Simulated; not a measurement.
# Cost against accuracy in the optics of SiC (Moissanite)

Settings are changed, step by step, from a base run on SiC (Moissanite).

Method: DFT, PBE, plane-wave PAW, default files, scalar-relativistic, independent-particle optical response without local fields.

## Step 1: Set-up

The structure is hexagonal, space group P6_3mc (No. 186). The conventional cell has a = 3.076 Å, b = 3.076 Å, c = 5.048 Å, α = 90.00°, β = 90.00°, γ = 120.00°. Si has 4 C at 1.87 to 1.94 Å nearest. Nearest to C lie 4 Si at 1.87 to 1.94 Å. Farther neighbours are not listed.

Structure file:

```cif
data_structure
_symmetry_space_group_name_H-M 'P 1'
_symmetry_Int_Tables_number 1
_cell_length_a 3.0760
_cell_length_b 3.0760
_cell_length_c 5.0480
_cell_angle_alpha 90.000
_cell_angle_beta 90.000
_cell_angle_gamma 120.000
_cell_volume 41.36
loop_
_atom_site_label
_atom_site_type_symbol
_atom_site_fract_x
_atom_site_fract_y
_atom_site_fract_z
_atom_site_occupancy
Si1 Si 0.66667 0.33333 0.50000 1
Si2 Si 0.33333 0.66667 0.00000 1
C3 C 0.66667 0.33333 0.88500 1
C4 C 0.33333 0.66667 0.38500 1
```

## Step 2: Spectrum

The spectrum is a sum over vertical transitions between filled and empty bands at the fixed density, so many empty bands are needed.

input.yaml

```yaml
crystal:
  lattice:
    - [3.076, 0.0, 0.0]
    - [-1.538, 2.663894142, 0.0]
    - [0.0, 0.0, 5.048]
  atoms:
    - { symbol: Si, position: [0.6666666667, 0.3333333333, 0.5] }
    - { symbol: Si, position: [0.3333333333, 0.6666666667, 0.0] }
    - { symbol: C, position: [0.6666666667, 0.3333333333, 0.885] }
    - { symbol: C, position: [0.3333333333, 0.6666666667, 0.385] }
kpoints:
  mp_grid: { grid: [9, 9, 5] }
scf:
  occupations: { method: fixed }
hamiltonian:
  xc: pbe
  pseudopotentials: { kind: paw }
output:
  optics:
    e_range: [0, 14]
    de: 0.05
    sigma: 0.1
    nscf_kmesh: { grid: [9, 9, 5] }
    bands: { spectra_wanted_up_to: 14 }
```

Command:

```sh
> dft run input.yaml --threads 4 --pin off --max-ram 8192MiB --backend cpu --events-out ev --progress --plain --runs-dir out
```

Numbers of over 12 decimals in the logs are rounded to 6 here.

What it wrote:

```text
[...]
Crystal: 4 atoms, lattice volume = 41.364 Å³
Basis set: ecut = 420 eV, 785 PW (Γ)
Bands: 12, of which v1, the nominal top of the filled ones, is band 8 counted from 1 (7 counted from 0)
[...]
Space group: P63mc (ITA 186), of the structure as read, at distance tolerance 3.5e-5 Å
k-points: 36 of 405 (time reversal used)
[...]
preconditioner: auto → none  [insulator: Δε(μ)=2.299 eV  Ē_g=11.913 eV  n_scr=2 (ndim 8)  ℏωp=23.1 eV  f_vac=0.000  ε∞_Penn≈4.8]
[...]
SCF 1 converged in 7 iterations: F = -1774.265689 eV  dr2 = 3.67e-12
[...]
SCF converged after 7 iterations
Free energy (F): -1774.265689 eV
[...]
Fermi energy:    9.783866 eV
[...]
(head of the table of spectra)
# eps_inf(xx yy zz) = 7.106263 7.106263 7.665741
# eps_inf_bands = all
# eps_inf_summed_bands(xx yy zz) = 7.061848 7.061848 7.621098
# eps_inf_completed(xx yy zz) = 7.106263 7.106263 7.665741
# k_sum = mesh_cells
# eps2_relative_error = 0.0009
# eps_inf_relative_error = 0.0040
# f_sum_n_eff(xx yy zz) = 13.073793 13.073793 12.976647 of n_electrons = 16.000000
# f_sum_n_eff_momentum_only(xx yy zz) = 15.439541 15.439541 15.455918
# n_bands = 25
# n_bands_set_by = photon_energy
# valid_up_to_ev = 18.451264
# evaluated_top_ev = 37.850000
# all_electron_strengths = true
# band_completion = completed
# lanczos_steps = 6
# wanted_up_to_ev = 14.000000
# change_inside_cells = 0.0003 (estimated)
```

Run time: 17 s. Hardware: 4 threads of Arm Neoverse V1, shared host; peak memory 0.56 GiB; 65 s of CPU time.

This step gave:

```
electronic dielectric constant ε∞, mean over x, y and z (by symmetry where fewer were run) : 7.293
absorption onset, first axis (α over 10⁴ cm⁻¹, or the direct gap if that lies higher)      : 4.678 eV
main peak of Im epsilon, first axis                                                        : 6.504 eV
least direct gap on the mesh                                                               : 4.115 eV
bands summed                                                                               : 25
spectra valid up to                                                                        : 18.45 eV
program's estimate of the k-sum error in Im epsilon                                        : 0.09 %
electrons in the f-sum                                                                     : 13.07
```

The Im ε has structure finer than the step of the table below, so its rows give means over 0.5 eV, whole bins alone (the curve runs from 0 to 14 eV). Peaks (eV: height): E ∥ x or y 6.50: 21.8; E ∥ z 6.50: 22.0, 7.35: 19.3.

Table of Im ε by photon energy; means over each step:

| photon energy (eV) | E ∥ x or y | E ∥ z |
| --- | --- | --- |
| 4.0 | 5.6e-5 | 2.5e-5 |
| 4.5 | 0.0562 | 0.271 |
| 5.0 | 1.51 | 7.47 |
| 5.5 | 4.38 | 11.1 |
| 6.0 | 14.4 | 16.2 |
| 6.5 | 21.3 | 20.1 |
| 7.0 | 18.0 | 14.4 |
| 7.5 | 12.4 | 17.1 |
| 8.0 | 12.9 | 11.8 |
| 8.5 | 11.8 | 9.54 |
| 9.0 | 10.0 | 8.94 |
| 9.5 | 7.89 | 6.17 |
| 10.0 | 6.04 | 5.05 |
| 10.5 | 4.73 | 4.34 |
| 11.0 | 3.84 | 3.66 |
| 11.5 | 3.38 | 3.16 |
| 12.0 | 2.90 | 2.72 |
| 12.5 | 2.42 | 2.34 |
| 13.0 | 2.05 | 1.94 |
| 13.5 | 1.72 | 1.62 |

## Step 3: Scissors of 0.4 eV

A scissors shift moves all empty bands up rigidly, as a cheap stand-in for the quasiparticle correction.

input.yaml, as its differences from that of step 2:

```diff
@@ -22,2 +22,3 @@
     sigma: 0.1
+    scissors: 0.4
     nscf_kmesh: { grid: [9, 9, 5] }
```

What it wrote:

```text
[...]
Crystal: 4 atoms, lattice volume = 41.364 Å³
Basis set: ecut = 420 eV, 785 PW (Γ)
Bands: 12, of which v1, the nominal top of the filled ones, is band 8 counted from 1 (7 counted from 0)
[...]
k-points: 36 of 405 (time reversal used)
[...]
SCF 1 converged in 7 iterations: F = -1774.265689 eV  dr2 = 3.67e-12
[...]
SCF converged after 7 iterations
Free energy (F): -1774.265689 eV
[...]
Fermi energy:    9.783866 eV
[...]
(head of the table of spectra)
# eps_inf(xx yy zz) = 6.800560 6.800560 7.312692
# eps_inf_bands = all
# eps_inf_summed_bands(xx yy zz) = 6.751715 6.751715 7.264154
# eps_inf_completed(xx yy zz) = 6.800560 6.800560 7.312692
# k_sum = mesh_cells
# eps2_relative_error = 0.0009
# eps_inf_relative_error = 0.0041
# f_sum_n_eff(xx yy zz) = 12.963603 12.963603 12.888279 of n_electrons = 16.000000
# f_sum_n_eff_momentum_only(xx yy zz) = 15.354712 15.354712 15.393064
# n_bands = 24
# n_bands_set_by = photon_energy
# valid_up_to_ev = 18.590346
# evaluated_top_ev = 37.150000
# all_electron_strengths = true
# band_completion = completed
# lanczos_steps = 6
# wanted_up_to_ev = 14.000000
# change_inside_cells = 0.0004 (estimated)
```

The job ended after 17 s (4 threads; peak memory 0.55 GiB).

This step gave:

```
electronic dielectric constant ε∞, mean over x, y and z (by symmetry where fewer were run) : 6.971
absorption onset, first axis (α over 10⁴ cm⁻¹, or the direct gap if that lies higher)      : 5.072 eV
main peak of Im epsilon, first axis                                                        : 6.904 eV
least direct gap on the mesh                                                               : 4.515 eV
bands summed                                                                               : 24
spectra valid up to                                                                        : 18.59 eV
electrons in the f-sum                                                                     : 12.96
```

The runs together, line E ∥ x or y. The Im ε, E ∥ x or y by photon energy; read off at these points:

| photon energy (eV) | base run | scissors of 0.4 eV |
| --- | --- | --- |
| 4.00 | 0 | 0 |
| 4.50 | 0.0113 | 2.8e-5 |
| 5.00 | 1.45 | 0.0407 |
| 5.50 | 4.20 | 1.95 |
| 6.00 | 14.8 | 5.01 |
| 6.50 | 21.8 | 16.4 |
| 6.90 | 19.8 | 21.8 |
| 7.00 | 19.3 | 21.4 |
| 7.50 | 12.2 | 16.9 |
| 8.00 | 13.3 | 12.6 |
| 8.50 | 11.7 | 13.2 |
| 9.00 | 9.97 | 11.0 |
| 9.50 | 7.81 | 9.78 |
| 10.00 | 6.00 | 7.35 |
| 10.50 | 4.70 | 5.70 |
| 11.00 | 3.83 | 4.44 |
| 11.50 | 3.39 | 3.71 |
| 12.00 | 2.90 | 3.28 |
| 12.50 | 2.41 | 2.79 |
| 13.00 | 2.04 | 2.36 |
| 13.50 | 1.72 | 1.97 |
| 14.00 | 1.42 | 1.66 |

ε∞ goes from 7.29 to 6.97, the least direct gap goes from 4.12 to 4.52 eV, the onset goes from 4.68 to 5.07 eV and the main peak goes from 6.50 to 6.90 eV, at about the same cost.

## Step 4: Scissors of 0.8 eV

input.yaml, as its differences from that of step 3:

```diff
@@ -22,3 +22,3 @@
     sigma: 0.1
-    scissors: 0.4
+    scissors: 0.8
     nscf_kmesh: { grid: [9, 9, 5] }
```

What it wrote:

```text
[...]
Crystal: 4 atoms, lattice volume = 41.364 Å³
Basis set: ecut = 420 eV, 785 PW (Γ)
Bands: 12, of which v1, the nominal top of the filled ones, is band 8 counted from 1 (7 counted from 0)
[...]
k-points: 36 of 405 (time reversal used)
[...]
SCF 1 converged in 7 iterations: F = -1774.265689 eV  dr2 = 3.67e-12
[...]
SCF converged after 7 iterations
Free energy (F): -1774.265689 eV
[...]
Fermi energy:    9.783866 eV
[...]
(head of the table of spectra)
# eps_inf(xx yy zz) = 6.525460 6.525460 6.997067
# eps_inf_bands = all
# eps_inf_summed_bands(xx yy zz) = 6.477144 6.477144 6.949055
# eps_inf_completed(xx yy zz) = 6.525460 6.525460 6.997067
# k_sum = mesh_cells
# eps2_relative_error = 0.0009
# eps_inf_relative_error = 0.0041
# f_sum_n_eff(xx yy zz) = 12.963603 12.963603 12.888279 of n_electrons = 16.000000
# f_sum_n_eff_momentum_only(xx yy zz) = 15.354712 15.354712 15.393064
# n_bands = 24
# n_bands_set_by = photon_energy
# valid_up_to_ev = 18.990346
# evaluated_top_ev = 37.550000
# all_electron_strengths = true
# band_completion = completed
# lanczos_steps = 6
# wanted_up_to_ev = 14.000000
# change_inside_cells = 0.0003 (estimated)
```

Run time: 17 s. Hardware: 4 threads; peak memory 0.55 GiB.

Read-outs, printed or worked out from the files:

```
electronic dielectric constant ε∞, mean over x, y and z (by symmetry where fewer were run) : 6.683
absorption onset, first axis (α over 10⁴ cm⁻¹, or the direct gap if that lies higher)      : 5.467 eV
main peak of Im epsilon, first axis                                                        : 7.304 eV
least direct gap on the mesh                                                               : 4.915 eV
spectra valid up to                                                                        : 18.99 eV
```

The runs together, line E ∥ x or y. The Im ε, E ∥ x or y by photon energy; read off at these points:

| photon energy (eV) | base run | scissors of 0.8 eV |
| --- | --- | --- |
| 4.00 | 0 | 0 |
| 4.50 | 0.0113 | 0 |
| 5.00 | 1.45 | 2.1e-4 |
| 5.50 | 4.20 | 0.198 |
| 6.00 | 14.8 | 2.49 |
| 6.50 | 21.8 | 6.04 |
| 7.00 | 19.3 | 19.5 |
| 7.30 | 12.4 | 21.8 |
| 7.50 | 12.2 | 20.8 |
| 8.00 | 13.3 | 14.0 |
| 8.50 | 11.7 | 12.7 |
| 9.00 | 9.97 | 13.0 |
| 9.50 | 7.81 | 10.8 |
| 10.00 | 6.00 | 9.54 |
| 10.50 | 4.70 | 7.00 |
| 11.00 | 3.83 | 5.46 |
| 11.50 | 3.39 | 4.24 |
| 12.00 | 2.90 | 3.61 |
| 12.50 | 2.41 | 3.19 |
| 13.00 | 2.04 | 2.68 |
| 13.50 | 1.72 | 2.30 |
| 14.00 | 1.42 | 1.91 |

ε∞ goes from 7.29 to 6.68, the least direct gap goes from 4.12 to 4.92 eV, the onset goes from 4.68 to 5.47 eV and the main peak goes from 6.50 to 7.30 eV, at about the same cost.

## Step 5: Scissors of 1.2 eV

The gap is opened by hand; the transitions move up and the static response falls.

input.yaml, as its differences from that of step 4:

```diff
@@ -22,3 +22,3 @@
     sigma: 0.1
-    scissors: 0.8
+    scissors: 1.2
     nscf_kmesh: { grid: [9, 9, 5] }
```

What it wrote:

```text
[...]
Crystal: 4 atoms, lattice volume = 41.364 Å³
Basis set: ecut = 420 eV, 785 PW (Γ)
Bands: 12, of which v1, the nominal top of the filled ones, is band 8 counted from 1 (7 counted from 0)
[...]
k-points: 36 of 405 (time reversal used)
[...]
SCF 1 converged in 7 iterations: F = -1774.265689 eV  dr2 = 3.67e-12
[...]
SCF converged after 7 iterations
Free energy (F): -1774.265689 eV
[...]
Fermi energy:    9.783866 eV
[...]
(head of the table of spectra)
# eps_inf(xx yy zz) = 6.276401 6.276401 6.712982
# eps_inf_bands = all
# eps_inf_summed_bands(xx yy zz) = 6.228601 6.228601 6.665483
# eps_inf_completed(xx yy zz) = 6.276401 6.276401 6.712982
# k_sum = mesh_cells
# eps2_relative_error = 0.0009
# eps_inf_relative_error = 0.0041
# f_sum_n_eff(xx yy zz) = 12.963603 12.963603 12.888279 of n_electrons = 16.000000
# f_sum_n_eff_momentum_only(xx yy zz) = 15.354712 15.354712 15.393064
# n_bands = 24
# n_bands_set_by = photon_energy
# valid_up_to_ev = 19.390346
# evaluated_top_ev = 37.950000
# all_electron_strengths = true
# band_completion = completed
# lanczos_steps = 6
# wanted_up_to_ev = 14.000000
# change_inside_cells = 0.0003 (estimated)
```

Run time: 17 s. Hardware: 4 threads; peak memory 0.55 GiB.

This step gave:

* electronic dielectric constant ε∞, mean over x, y and z (by symmetry where fewer were run): 6.422
* absorption onset, first axis (α over 10⁴ cm⁻¹, or the direct gap if that lies higher): 5.863 eV
* main peak of Im epsilon, first axis: 7.704 eV
* least direct gap on the mesh: 5.315 eV
* spectra valid up to: 19.39 eV

The runs together, line E ∥ x or y. Im ε, E ∥ x or y against photon energy; read off at these points:

| photon energy (eV) | base run | scissors of 1.2 eV |
| --- | --- | --- |
| 4.00 | 0 | 0 |
| 4.50 | 0.0113 | 0 |
| 5.00 | 1.45 | 0 |
| 5.50 | 4.20 | 9.9e-4 |
| 6.00 | 14.8 | 0.599 |
| 6.50 | 21.8 | 3.01 |
| 7.00 | 19.3 | 8.48 |
| 7.50 | 12.2 | 21.3 |
| 7.70 | 12.7 | 21.8 |
| 8.00 | 13.3 | 20.1 |
| 8.50 | 11.7 | 12.4 |
| 9.00 | 9.97 | 12.3 |
| 9.50 | 7.81 | 13.1 |
| 10.00 | 6.00 | 10.6 |
| 10.50 | 4.70 | 8.98 |
| 11.00 | 3.83 | 6.70 |
| 11.50 | 3.39 | 5.25 |
| 12.00 | 2.90 | 4.09 |
| 12.50 | 2.41 | 3.54 |
| 13.00 | 2.04 | 3.12 |
| 13.50 | 1.72 | 2.57 |
| 14.00 | 1.42 | 2.22 |

ε∞ goes from 7.29 to 6.42, the least direct gap goes from 4.12 to 5.32 eV, the onset goes from 4.68 to 5.86 eV and the main peak goes from 6.50 to 7.70 eV, at about the same cost.

## Step 6: Scissors of 1.6 eV

input.yaml, as its differences from that of step 5:

```diff
@@ -22,3 +22,3 @@
     sigma: 0.1
-    scissors: 1.2
+    scissors: 1.6
     nscf_kmesh: { grid: [9, 9, 5] }
```

What it wrote:

```text
[...]
Crystal: 4 atoms, lattice volume = 41.364 Å³
Basis set: ecut = 420 eV, 785 PW (Γ)
Bands: 12, of which v1, the nominal top of the filled ones, is band 8 counted from 1 (7 counted from 0)
[...]
k-points: 36 of 405 (time reversal used)
[...]
SCF 1 converged in 7 iterations: F = -1774.265689 eV  dr2 = 3.67e-12
[...]
SCF converged after 7 iterations
Free energy (F): -1774.265689 eV
[...]
Fermi energy:    9.783866 eV
[...]
(head of the table of spectra)
# eps_inf(xx yy zz) = 6.049613 6.049613 6.456083
# eps_inf_bands = all
# eps_inf_summed_bands(xx yy zz) = 5.997196 5.997196 6.403998
# eps_inf_completed(xx yy zz) = 6.049613 6.049613 6.456083
# k_sum = mesh_cells
# eps2_relative_error = 0.0009
# eps_inf_relative_error = 0.0042
# f_sum_n_eff(xx yy zz) = 12.846756 12.846756 12.792281 of n_electrons = 16.000000
# f_sum_n_eff_momentum_only(xx yy zz) = 15.276175 15.276175 15.319941
# n_bands = 23
# n_bands_set_by = photon_energy
# valid_up_to_ev = 18.574750
# evaluated_top_ev = 37.450000
# all_electron_strengths = true
# band_completion = completed
# lanczos_steps = 6
# wanted_up_to_ev = 14.000000
# change_inside_cells = 0.0004 (estimated)
```

Run time: 16 s. Hardware: 4 threads; peak memory 0.55 GiB; 64 s of CPU time.

This step gave:

- electronic dielectric constant ε∞, mean over x, y and z (by symmetry where fewer were run): 6.185
- absorption onset, first axis (α over 10⁴ cm⁻¹, or the direct gap if that lies higher): 6.259 eV
- main peak of Im epsilon, first axis: 8.104 eV
- least direct gap on the mesh: 5.715 eV
- bands summed: 23
- spectra valid up to: 18.57 eV
- electrons in the f-sum: 12.85

The runs together, line E ∥ x or y. The Im ε, E ∥ x or y by photon energy; read off at these points:

| photon energy (eV) | base run | scissors of 1.6 eV |
| --- | --- | --- |
| 4.00 | 0 | 0 |
| 4.50 | 0.0113 | 0 |
| 5.00 | 1.45 | 0 |
| 5.50 | 4.20 | 0 |
| 6.00 | 14.8 | 0.00361 |
| 6.50 | 21.8 | 1.05 |
| 7.00 | 19.3 | 3.55 |
| 7.50 | 12.2 | 12.6 |
| 8.00 | 13.3 | 21.5 |
| 8.10 | 13.2 | 21.8 |
| 8.50 | 11.7 | 19.8 |
| 9.00 | 9.97 | 11.8 |
| 9.50 | 7.81 | 12.6 |
| 10.00 | 6.00 | 12.5 |
| 10.50 | 4.70 | 10.2 |
| 11.00 | 3.83 | 8.30 |
| 11.50 | 3.39 | 6.35 |
| 12.00 | 2.90 | 5.00 |
| 12.50 | 2.41 | 3.96 |
| 13.00 | 2.04 | 3.49 |
| 13.50 | 1.72 | 3.02 |
| 14.00 | 1.42 | 2.47 |

ε∞ goes from 7.29 to 6.19, the least direct gap goes from 4.12 to 5.72 eV, the onset goes from 4.68 to 6.26 eV and the main peak goes from 6.50 to 8.10 eV, at about the same cost.

## Step 7: Scissors of 2 eV

input.yaml, as its differences from that of step 6:

```diff
@@ -22,3 +22,3 @@
     sigma: 0.1
-    scissors: 1.6
+    scissors: 2.0
     nscf_kmesh: { grid: [9, 9, 5] }
```

What it wrote:

```text
[...]
Crystal: 4 atoms, lattice volume = 41.364 Å³
Basis set: ecut = 420 eV, 785 PW (Γ)
Bands: 12, of which v1, the nominal top of the filled ones, is band 8 counted from 1 (7 counted from 0)
[...]
k-points: 36 of 405 (time reversal used)
[...]
SCF 1 converged in 7 iterations: F = -1774.265689 eV  dr2 = 3.67e-12
[...]
SCF converged after 7 iterations
Free energy (F): -1774.265689 eV
[...]
Fermi energy:    9.783866 eV
[...]
(head of the table of spectra)
# eps_inf(xx yy zz) = 5.842391 5.842391 6.222014
# eps_inf_bands = all
# eps_inf_summed_bands(xx yy zz) = 5.790539 5.790539 6.170497
# eps_inf_completed(xx yy zz) = 5.842391 5.842391 6.222014
# k_sum = mesh_cells
# eps2_relative_error = 0.0009
# eps_inf_relative_error = 0.0042
# f_sum_n_eff(xx yy zz) = 12.846756 12.846756 12.792281 of n_electrons = 16.000000
# f_sum_n_eff_momentum_only(xx yy zz) = 15.276175 15.276175 15.319941
# n_bands = 23
# n_bands_set_by = photon_energy
# valid_up_to_ev = 18.974750
# evaluated_top_ev = 37.850000
# all_electron_strengths = true
# band_completion = completed
# lanczos_steps = 6
# wanted_up_to_ev = 14.000000
# change_inside_cells = 0.0003 (estimated)
```

It took 16 s on 4 threads; peak memory 0.55 GiB.

This step gave:

- electronic dielectric constant ε∞, mean over x, y and z (by symmetry where fewer were run): 5.969
- absorption onset, first axis (α over 10⁴ cm⁻¹, or the direct gap if that lies higher): 6.656 eV
- main peak of Im epsilon, first axis: 8.504 eV
- least direct gap on the mesh: 6.115 eV
- spectra valid up to: 18.97 eV

The runs together, line E ∥ x or y. Im ε, E ∥ x or y against photon energy; read off at these points:

| photon energy (eV) | base run | scissors of 2 eV |
| --- | --- | --- |
| 4.0 | 0 | 0 |
| 4.5 | 0.0113 | 0 |
| 5.0 | 1.45 | 0 |
| 5.5 | 4.20 | 0 |
| 6.0 | 14.8 | 0 |
| 6.5 | 21.8 | 0.0113 |
| 7.0 | 19.3 | 1.45 |
| 7.5 | 12.2 | 4.20 |
| 8.0 | 13.3 | 14.8 |
| 8.5 | 11.7 | 21.8 |
| 9.0 | 9.97 | 19.3 |
| 9.5 | 7.81 | 12.2 |
| 10.0 | 6.00 | 13.3 |
| 10.5 | 4.70 | 11.7 |
| 11.0 | 3.83 | 9.97 |
| 11.5 | 3.39 | 7.81 |
| 12.0 | 2.90 | 6.00 |
| 12.5 | 2.41 | 4.70 |
| 13.0 | 2.04 | 3.83 |
| 13.5 | 1.72 | 3.39 |
| 14.0 | 1.42 | 2.90 |

ε∞ goes from 7.29 to 5.97, the least direct gap goes from 4.12 to 6.12 eV, the onset goes from 4.68 to 6.66 eV and the main peak goes from 6.50 to 8.50 eV, at about the same cost.

## Step 8: Runs side by side

Times are for 4 threads of Arm Neoverse V1, shared host. Results by setting:

| no. | run | electronic dielectric constant ε∞, mean over x, y and z (by symmetry where fewer were run) | least direct gap on the mesh (eV) | absorption onset, first axis (α over 10⁴ cm⁻¹, or the direct gap if that lies higher) (eV) | main peak of Im epsilon, first axis (eV) | time | memory (GiB) |
| --- | --- | --- | --- | --- | --- | --- | --- |
| 1 | spectrum | 7.293 | 4.115 | 4.678 | 6.504 | 17 s | 0.56 |
| 2 | scissors of 0.4 eV | 6.971 | 4.515 | 5.072 | 6.904 | 17 s | 0.55 |
| 3 | scissors of 0.8 eV | 6.683 | 4.915 | 5.467 | 7.304 | 17 s | 0.55 |
| 4 | scissors of 1.2 eV | 6.422 | 5.315 | 5.863 | 7.704 | 17 s | 0.55 |
| 5 | scissors of 1.6 eV | 6.185 | 5.715 | 6.259 | 8.104 | 16 s | 0.55 |
| 6 | scissors of 2 eV | 5.969 | 6.115 | 6.656 | 8.504 | 16 s | 0.55 |

## Step 9: Summary of results

```yaml
electronic_dielectric_constant_eps_infinity_mean_over_x_y_and_z_by_symmetry_where_fewer_were_run_independent_particles: 7.29
absorption_onset_first_axis_alpha_over_1e4_cm_minus1_or_the_direct_gap_if_that_lies_higher: 4.68 eV
main_peak_of_im_epsilon_first_axis: 6.50 eV
```

What this shows: ε∞ moves most in “scissors of 2 eV” (-18 %), “scissors of 1.6 eV” (-15 %) and “scissors of 1.2 eV” (-12 %). The absorption coefficient passes 10⁴ cm⁻¹ only at 4.68 eV, 0.56 eV above the least direct gap: the lowest transitions are weak or forbidden for this polarisation, or few states take part. Across the runs of step 8 the electronic dielectric constant ε∞, mean over x, y and z (by symmetry where fewer were run) runs from 5.97 (scissors of 2 eV) to 7.29 (spectrum). Excitons and phonon-assisted transitions are missing, and so are local fields; PBE gaps are as a rule too small, which pulls the onset down and ε∞ up. In the base run ε includes the program's bounded estimate of what the bands above those summed add.

[Logs are printed without paths, hosts, clocks, repeated set-up lines and the standing remarks that a program may print on its own settings, such as how far it seeks lower states.]

[Hosts, paths, dates, database ids (printed as entryN), source tags and the programs' standing remarks are cut or masked in the printed files.]
